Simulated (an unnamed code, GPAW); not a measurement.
**MoSe2 (model structure) sheet: optical absorption**

A sheet has no bulk dielectric constant, so the results for MoSe2 (model structure) are given per area. The structure is a model built here, which may or may not match a known phase. The cell is first relaxed with the unnamed code.

Program: GPAW 26.7.0. Level of theory: DFT, revPBE, plane-wave PAW (GPAW data sets), scalar-relativistic, RPA, optical limit. Results are calculated unless marked as measured.

## (1) The starting structure

The cell holds 3 atoms: 1 Mo and 2 Se. Its edges and angles: a = 3.406 Å, b = 3.406 Å, c = 30.369 Å, α = 90.0°, β = 90.0°, γ = 60.0°. All S replaced by Se in a single layer of MoS2. Vacuum lies along c. The height across the vacuum is the one that the program set for its solve, not the one typed.

## (2) Relaxation

The structure was built or cut out here, so it is relaxed before any spectrum is computed.

This step: DFT, revPBE, plane-wave PAW, default files, scalar-relativistic, relaxation (unnamed code).

Input file input.yaml:

```yaml
crystal:
  lattice:
    - [3.4062115433, 0.0, 0.0]
    - [1.7031057716, 2.9498657272, 0.0]
    - [0.0, 0.0, 19.05749833]
  atoms:
    - { symbol: Mo, position: [0.3333333333, 0.3333333333, 0.5] }
    - { symbol: Se, position: [0.0, 0.0, 0.41383205] }
    - { symbol: Se, position: [0.6666666667, 0.6666666667, 0.58616795] }
  periodic: [true, true, false]
kpoints:
  mp_grid: { grid: [8, 8, 1] }
scf:
  occupations: { method: fermi_dirac, width: 0.05 }
hamiltonian:
  xc: revpbe
output:
  forces: true
  stress: true
  write_density: true
  write_potential: true
  elf: true
  volumetric_format: npy
relax:
  f_tol: 0.02
  max_steps: 50
  cell: {}
```

On the command line:

```bash
dft run input.yaml --threads 1 --pin off --max-ram 4096MiB --backend cpu --events-out ev --progress --plain --runs-dir out
```

Numbers of over 12 decimals in the logs are rounded to 6 here.

The program printed:

```text
Warning: crystal.periodic: the lattice vector that does not repeat stood 0.000° off the slab's normal, 19.057 Å along it as the deck builds it. The run solves the slab on a vector along the normal, 30.369 Å long, with every atom where it was (on the deck's vector they left 15.77 Å outside them, and the widest stretch free of ions among them is 1.64 Å). A fractional position that the run reports is one of the run's ce [...]
crystal.periodic: the lattice vector that does not repeat stood 0.000° off the slab's normal, 19.057 Å along it as the deck builds it. The run solves the slab on a vector along the normal, 30.369 Å long, with every atom where it was (on the deck's vector they left 15.77 Å outside them, and the widest stretch free of ions among them is 1.64 Å). A fractional position that the run reports is one of the run's cell, which [...]
Engine: dft, aarch64-unknown-linux-gnu
Pseudopotentials: kind: paw
Pseudopotential: Mo, paw, valence charge 14, recommended cutoff 420 eV (normal), Mo.paw
Pseudopotential: Se, paw, valence charge 16, recommended cutoff 420 eV (normal), Se.paw
Functional definition: revPBE
  parameter kappa = 1.245
  parameter beta = 0.066725
  exchange = pbe_x(kappa = kappa, mu = beta*pi^2/3)
  correlation = pbe_c(beta = beta)
Crystal: 3 atoms, lattice volume = 305.139 Å³
Basis set: ecut = 420 eV, 5957 PW (Γ), exchange–correlation on 48×48×432 points (8 copies of the dense FFT grid, shifted against one another)
Bands: 28, of which v1, the nominal top of the filled ones, is band 23 counted from 1 (22 counted from 0)
Symmetry: 12 space group operations
Space group: P-3m1 (ITA 164), of the structure as read, at distance tolerance 6.7e-5 Å
k-points: 10 of 64
Non-local potential: Mo, projectors of the file, l = 0: 3, l = 1: 2, l = 2: 2, l = 3: 1
Non-local potential: Se, projectors of the file, l = 0: 2, l = 1: 2, l = 2: 3, l = 3: 1
PAW form: soft (Blöchl's): semilocal exchange-correlation on the pseudo side does not see the compensation charge
PAW frozen core: Mo, regenerated for the run's functional, and the local potential with it (the file was generated under x = pbe(κ = 0.804, μ = 0.219515), c = pbe(β = 0.066725))
PAW frozen core: Se, regenerated for the run's functional, and the local potential with it (the file was generated under x = pbe(κ = 0.804, μ = 0.219515), c = pbe(β = 0.066725))
PAW one-centre angular grid: Mo, 590 points (default); XC on 64 Gauss nodes
PAW one-centre angular grid: Se, 590 points (default); XC on 64 Gauss nodes
Initial density: superposition of atomic densities (neutral atoms: chi_scale 0, normalization atom), corrected by the library's trained network
Initial wavefunctions: pseudopotential atomic-orbital guess
Functional: x = revpbe(κ = 1.245, μ = 0.219515), c = pbe(β = 0.066725)
SCF iter   1: F=—  HF=-15909.076039 eV  |F-HF|=—  |Δ(HF+E_count)|=         —  Δρ=3.24e-3  dr2=2.48e-2  ethr=1.77e-3  ⟨swp⟩=13.1  Hψ=1801  notcnv=0
preconditioner: auto → LDOS  [insulator: Δε(μ)=0.134 eV  Ē_g=8.023 eV  σ=0.050 eV  W_gap=0.54  n_scr=18 (ndim 8)  ℏωp=9.0 eV  f_vac=0.769  D(μ)=1.18/eV (n_scr^D=8)  ε∞_Penn≈2.3  β→1.0]
SCF iter   2: F=—  HF=-15909.073584 eV  |F-HF|=—  |Δ(HF+E_count)|=   2.46e-3  Δρ=1.83e-3  dr2=1.22e-2  ethr=5.40e-5  ⟨swp⟩=3.4  Hψ=772  notcnv=0
SCF iter   3: F=—  HF=-15909.071252 eV  |F-HF|=—  |Δ(HF+E_count)|=   2.33e-3  Δρ=2.55e-4  dr2=2.52e-4  ethr=2.65e-5  ⟨swp⟩=3.2  Hψ=508  notcnv=0
SCF iter   4: F=—  HF=-15909.071218 eV  |F-HF|=—  |Δ(HF+E_count)|=   3.41e-5  Δρ=8.59e-5  dr2=2.49e-5  ethr=5.48e-7  ⟨swp⟩=3.9  Hψ=637  notcnv=0
SCF iter   5: F=—  HF=-15909.071196 eV  |F-HF|=—  |Δ(HF+E_count)|=   2.25e-5  Δρ=2.12e-5  dr2=2.16e-6  ethr=5.42e-8  ⟨swp⟩=2.9  Hψ=477  notcnv=0
SCF iter   6: F=—  HF=-15909.071196 eV  |F-HF|=—  |Δ(HF+E_count)|=   2.54e-7  Δρ=5.27e-6  dr2=1.59e-7  ethr=4.70e-9  ⟨swp⟩=3.4  Hψ=620  notcnv=0
SCF iter   7: F=-15909.071196 eV  HF=-15909.071196 eV  |F-HF|=1.69e-8  |Δ(HF+E_count)|=   8.91e-9  Δρ=1.79e-6  dr2=1.36e-8  ethr=2.17e-10  ⟨swp⟩=15.0  Hψ=2454  notcnv=0
SCF 1 converged in 7 iterations: F = -15909.071196 eV  dr2 = 1.36e-8
  greatest PAW one-centre occupation: 1.000 electrons in one spin orbital (limit 2), on the Se atom at site 2 (counted from 0), in its partial waves of l = 2
relax step   1: F+E_penalty+E_count = -15909.07119604 eV  Δ(F+E_penalty+E_count) = +0.000e0 eV  max|allowed force component| = 3.171e-1 eV/Å  Δτ_max = 0.0000 Å  P = -0.817 N/m  Ω = 305.139 Å³  fix = [c, alpha, beta]  reactions: c -0.000 N/m  (7 SCF iters, dr2 threshold 1.00e-7 eV, accepted)
Crystal: 3 atoms, lattice volume = 293.433 Å³
Basis set: ecut = 420 eV, 5801 PW (Γ), exchange–correlation on 48×48×432 points (8 copies of the dense FFT grid, shifted against one another)
Initial density: handed on by an earlier stage of this run
Initial wavefunctions: those handed on with the density
iter 1 solved again at ethr=3.48e-5 eV; its pass at ethr=3.10e-3 eV (dr2=1.60e-2 eV) is discarded
SCF iter   1: F=—  HF=-15909.103616 eV  |F-HF|=—  |Δ(HF+E_count)|=         —  Δρ=2.63e-3  dr2=1.63e-2  ethr=3.48e-5  ⟨swp⟩=3.1  Hψ=2103  notcnv=0
preconditioner: auto → LDOS  [metal: Δε(μ)=0.040 eV  Ē_g=7.990 eV  σ=0.050 eV  W_gap=0.20  n_scr=18 (ndim 8)  ℏωp=9.2 eV  f_vac=0.763  D(μ)=2.22/eV (n_scr^D=10)  β→1.0]
SCF iter   2: F=—  HF=-15909.102008 eV  |F-HF|=—  |Δ(HF+E_count)|=   1.61e-3  Δρ=1.27e-3  dr2=3.95e-3  ethr=3.48e-5  ⟨swp⟩=3.5  Hψ=665  notcnv=0
SCF iter   3: F=—  HF=-15909.100975 eV  |F-HF|=—  |Δ(HF+E_count)|=   1.03e-3  Δρ=2.60e-4  dr2=2.38e-4  ethr=8.59e-6  ⟨swp⟩=3.3  Hψ=686  notcnv=0
SCF iter   4: F=—  HF=-15909.100923 eV  |F-HF|=—  |Δ(HF+E_count)|=   5.21e-5  Δρ=5.86e-5  dr2=8.96e-6  ethr=5.17e-7  ⟨swp⟩=3.8  Hψ=605  notcnv=0
SCF iter   5: F=—  HF=-15909.100932 eV  |F-HF|=—  |Δ(HF+E_count)|=   9.37e-6  Δρ=1.89e-5  dr2=7.99e-7  ethr=1.95e-8  ⟨swp⟩=3.6  Hψ=653  notcnv=0
SCF iter   6: F=-15909.100934 eV  HF=-15909.100933 eV  |F-HF|=8.88e-8  |Δ(HF+E_count)|=   1.41e-6  Δρ=3.92e-6  dr2=4.18e-8  ethr=6.52e-10  ⟨swp⟩=15.1  Hψ=2609  notcnv=0
SCF 2 converged in 6 iterations: F = -15909.100934 eV  dr2 = 4.18e-8
relax step   2: F+E_penalty+E_count = -15909.10093355 eV  Δ(F+E_penalty+E_count) = -2.974e-2 eV  max|allowed force component| = 3.119e-1 eV/Å  Δτ_max = 0.0860 Å  P = -1.406 N/m  Ω = 293.433 Å³  energy of the carried Pulay correction = +3.218e-4 eV  fix = [c, alpha, beta]  reactions: c -0.000 N/m  (6 SCF iters, dr2 threshold 3.00e-7 eV, accepted)
Crystal: 3 atoms, lattice volume = 290.686 Å³
Basis set: ecut = 420 eV, 5777 PW (Γ), exchange–correlation on 48×48×432 points (8 copies of the dense FFT grid, shifted against one another)
iter 1 solved again at ethr=9.27e-6 eV; its pass at ethr=3.10e-3 eV (dr2=4.26e-3 eV) is discarded
SCF iter   1: F=—  HF=-15909.111348 eV  |F-HF|=—  |Δ(HF+E_count)|=         —  Δρ=6.77e-4  dr2=4.30e-3  ethr=9.27e-6  ⟨swp⟩=3.7  Hψ=1769  notcnv=0
preconditioner: auto → LDOS  [metal: Δε(μ)=0.067 eV  Ē_g=8.059 eV  σ=0.050 eV  W_gap=0.32  n_scr=18 (ndim 8)  ℏωp=9.2 eV  f_vac=0.764  D(μ)=2.04/eV (n_scr^D=10)  β→1.0]
SCF iter   2: F=—  HF=-15909.110878 eV  |F-HF|=—  |Δ(HF+E_count)|=   4.70e-4  Δρ=2.91e-4  dr2=3.46e-4  ethr=9.27e-6  ⟨swp⟩=2.3  Hψ=363  notcnv=0
SCF iter   3: F=—  HF=-15909.110907 eV  |F-HF|=—  |Δ(HF+E_count)|=   2.87e-5  Δρ=4.90e-5  dr2=1.33e-5  ethr=7.51e-7  ⟨swp⟩=3.1  Hψ=445  notcnv=0
SCF iter   4: F=—  HF=-15909.110890 eV  |F-HF|=—  |Δ(HF+E_count)|=   1.65e-5  Δρ=1.28e-5  dr2=3.21e-7  ethr=2.90e-8  ⟨swp⟩=3.5  Hψ=521  notcnv=0
SCF iter   5: F=-15909.110891 eV  HF=-15909.110891 eV  |F-HF|=5.61e-8  |Δ(HF+E_count)|=   3.62e-7  Δρ=2.67e-6  dr2=3.55e-8  ethr=6.52e-10  ⟨swp⟩=15.1  Hψ=2592  notcnv=0
SCF 3 converged in 5 iterations: F = -15909.110891 eV  dr2 = 3.55e-8
relax step   3: F+E_penalty+E_count = -15909.11089087 eV  Δ(F+E_penalty+E_count) = -9.957e-3 eV  max|allowed force component| = 5.230e-2 eV/Å  Δτ_max = 0.0135 Å  P = -0.331 N/m  Ω = 290.686 Å³  energy of the carried Pulay correction = +3.991e-4 eV  fix = [c, alpha, beta]  reactions: c -0.000 N/m  (5 SCF iters, dr2 threshold 3.00e-7 eV, accepted)
[...]
relax step   4: F+E_penalty+E_count = -15909.11140531 eV  Δ(F+E_penalty+E_count) = -5.144e-4 eV  max|allowed force component| = 5.487e-4 eV/Å  Δτ_max = 0.0001 Å  P = +0.022 N/m  Ω = 289.187 Å³  energy of the carried Pulay correction = +4.417e-4 eV  fix = [c, alpha, beta]  reactions: c +0.000 N/m  (4 SCF iters, dr2 threshold 1.71e-7 eV, accepted)
Initial wavefunctions: pseudopotential atomic-orbital guess (no wavefunctions were taken with the density)
iter 1 solved again at ethr=1.29e-7 eV; its pass at ethr=3.10e-3 eV (dr2=5.92e-5 eV) is discarded
SCF iter   1: F=—  HF=-15909.110974 eV  |F-HF|=—  |Δ(HF+E_count)|=         —  Δρ=3.46e-5  dr2=5.42e-7  ethr=1.29e-7  ⟨swp⟩=6.7  Hψ=2998  notcnv=0
preconditioner: auto → LDOS  [metal: Δε(μ)=0.051 eV  Ē_g=8.090 eV  σ=0.050 eV  W_gap=0.25  n_scr=18 (ndim 8)  ℏωp=9.3 eV  f_vac=0.764  D(μ)=2.11/eV (n_scr^D=10)  β→1.0]
SCF iter   2: F=—  HF=-15909.110962 eV  |F-HF|=—  |Δ(HF+E_count)|=   1.18e-5  Δρ=5.66e-6  dr2=7.15e-8  ethr=1.18e-9  ⟨swp⟩=3.9  Hψ=703  notcnv=0
SCF iter   3: F=—  HF=-15909.110962 eV  |F-HF|=—  |Δ(HF+E_count)|=   7.29e-8  Δρ=1.84e-6  dr2=1.02e-8  ethr=1.55e-10  ⟨swp⟩=3.2  Hψ=639  notcnv=0
SCF iter   4: F=—  HF=-15909.110962 eV  |F-HF|=—  |Δ(HF+E_count)|=   1.34e-9  Δρ=4.63e-7  dr2=4.51e-10  ethr=2.21e-11  ⟨swp⟩=3.5  Hψ=620  notcnv=0
SCF iter   5: F=—  HF=-15909.110962 eV  |F-HF|=—  |Δ(HF+E_count)|=   1.90e-9  Δρ=1.30e-7  dr2=4.25e-11  ethr=1.00e-12  ⟨swp⟩=3.1  Hψ=604  notcnv=0
SCF iter   6: F=-15909.110962 eV  HF=-15909.110962 eV  |F-HF|=1.35e-10  |Δ(HF+E_count)|=  7.71e-10  Δρ=3.65e-8  dr2=3.93e-12  ethr=1.00e-12  ⟨swp⟩=14.7  Hψ=2052  notcnv=0
SCF 5 converged in 6 iterations: F = -15909.110962 eV  dr2 = 3.93e-12
relax step   5: F+E_penalty+E_count = -15909.11096195 eV  Δ(F+E_penalty+E_count) = +4.434e-4 eV  max|allowed force component| = 8.157e-4 eV/Å  Δτ_max = 0.0000 Å  P = +0.023 N/m  Ω = 289.187 Å³  fix = [c, alpha, beta]  reactions: c +0.000 N/m  stress off target by 2.28e-2 N/m on what of the cell is left free  SCF on the basis re-selected at this cell (its energy is not comparable with the rows above)  (6 SCF iters)
basis re-selected at this cell: Δ(F+E_penalty+E_count) = +4.434e-4 eV, ΔP = +0.001 N/m vs the last step (what re-selecting the basis moved, of the pressure what is left beyond the Pulay correction that the steps carried, after the strain that the cell walked since its last selection, with what the two solves' SCF thresholds leave and, on support functions, any second-order correction that the steps lacked; it is no m [...]
SCF converged after 6 iterations
Free energy (F): -15909.110962 eV
Harris-Foulkes:  -15909.110962 eV  (|F-HF|=1.35e-10)
Internal energy: -15909.094515 eV  (E = F + TS)
E sigma→0 (E₀):  -15909.102738 eV
Entropy (-TS):   -0.016447 eV (-5.482 meV/atom)
Fermi energy:    -4.470572 eV
--- Per-component energies (eV) ---
  E_band       = -1607.612912
  E_kinetic    = 676.300786
  E_local      = -123245.154579  (includes V_loc(G=0)·N_el)
  E_nonlocal   = -1050.428104
  E_hartree    = 61069.857215
  E_xc         = -391.661777
  E_vxc        = -424.388986  (∫ρ·V_xc dr)
  E_paw        = -7037.067877  (= ΣΔE_a)
  E_vpaw       = 296.344689  (= ΣTr[D̂ρ^β])
  E_aug_tail   = -0.001109  (compensation charges beyond the density's cutoff)
  E_ewald      = 54069.521378
  E_core_change = -0.460447  (= ΣΔE_core)
  E_smearing   = -0.016447  (= −TS)
  E_closure    = 0.000000  (closes the sum)
  Σ components = -15909.110962   (vs F -15909.110962, Δ=0.00e0)
--- Forces (eV/Å), atoms counted from 1 ---
  atom   1  Mo     0.00000000     0.00000000     0.00000000
  atom   2  Se     0.00000000    -0.00000000    -0.00081574
  atom   3  Se    -0.00000000     0.00000000     0.00081574
  max |Σ_I F_I| component: 2.31e-18 eV/Å
--- 2D stress c σ (N/m, compression-positive) ---
        0.022841       0.000000       0.000000
        0.000000       0.022841       0.000000
        0.000000       0.000000       0.000000
  P = ½ c Tr σ = 0.0228 N/m
--- Band table (eV; the first three rows and the last of 10) ---
  k-point 0: bands = [... 19 lower, -7.3747, -5.6107, -5.2533, -5.2533, -4.0925, -4.0925, -1.3232, -1.3232, ... 1 higher]
  k-point 1: bands = [... 19 lower, -6.8284, -6.2666, -5.6995, -5.5417, -4.1986, -3.7585, -2.1774, -1.4675, ... 1 higher]
  k-point 2: bands = [... 19 lower, -7.4792, -6.7579, -5.9928, -5.9092, -4.0669, -3.6123, -2.3795, -1.5273, ... 1 higher]
  k-point 9: bands = [... 19 lower, -8.3253, -8.3229, -7.6818, -4.6111, -3.8578, -3.4952, -2.1624, -1.2315, ... 1 higher]
  the weakly bound empty levels are not read free of the cell's end (no_gap_told)
--- Relaxed structure (4 steps of the walk, 4 accepted, 1 SCFs on fresh bases) ---
  F+E_penalty+E_count = -15909.11096195 eV   max|allowed force component| = 8.157e-4 eV/Å   (the final SCF, on the basis selected at the relaxed cell)
  cell:  # Å, volume = 289.1870 Å³
    - [3.315979, 2.810284278373036e-11, 0]
    - [1.657990, 2.871722, 0]
    - [0, 0, 30.368582]
  atoms:
    - { symbol: Mo, position: [0.333333, 0.333333, 0.313770] }
    - { symbol: Se, position: [-1.3675603547841185e-18, 0, 0.257303] }
    - { symbol: Se, position: [0.666667, 0.666667, 0.370237] }
```

Elapsed: 27 s, on 1 thread of Arm Neoverse V1, shared host; peak memory 0.5 GiB.

With the open boundary the program solves in a cell lengthened to 30.4 Å along the normal; volumes below are of that cell.

The steps of the relaxation:

```tsv
step	energy less that of the first step (eV)	largest force component (eV/Å)	volume (Å³)
1	0.0000	0.3171	305.14
2	-0.0297	0.3119	293.43
3	-0.0397	0.0523	290.69
4	-0.0402	0.0005	289.19
5*	-0.0398	0.0008	289.19
```

Relaxation steps marked * repeat the geometry before them on a plane-wave basis chosen anew for their cell, so energy and pressure can jump there.

The run keeps the 12 symmetry operations that it works with, so distortions that break them were not tested.

```tsv
cell as run	before	after	change
a (Å)	3.406	3.316	-2.6 %
b (Å)	3.406	3.316	-2.6 %
```

The atoms that moved most (Å, along periodic axes as changes of fractional coordinates times the final cell, across vacuum about the mean position):

```tsv
atom	dx	dy	dz	length
Se2	0.000	0.000	-0.073	0.073
Se3	0.000	0.000	0.073	0.073
```

Final coordinates:

```cif
data_structure
_symmetry_space_group_name_H-M 'P 1'
_symmetry_Int_Tables_number 1
_cell_length_a 3.3160
_cell_length_b 3.3160
_cell_length_c 30.3686
_cell_angle_alpha 90.000
_cell_angle_beta 90.000
_cell_angle_gamma 60.000
_cell_volume 289.19
loop_
_atom_site_label
_atom_site_type_symbol
_atom_site_fract_x
_atom_site_fract_y
_atom_site_fract_z
_atom_site_occupancy
Mo1 Mo 0.33333 0.33333 0.31377 1
Se2 Se 0.00000 0.00000 0.25730 1
Se3 Se 0.66667 0.66667 0.37024 1
```

The relaxation ends with a largest force component of 8.2e-4 eV/Å.

(Part 1 of 2 ends here.)

[Machine, clock and banner lines and Python warnings are left out of the logs.]

[Logs are printed without paths, hosts, clocks, repeated set-up lines and the standing remarks that a program may print on its own settings, such as how far it seeks lower states.]

[Hosts, paths, dates, database ids (printed as entryN), source tags and the programs' standing remarks are cut or masked in the printed files.]
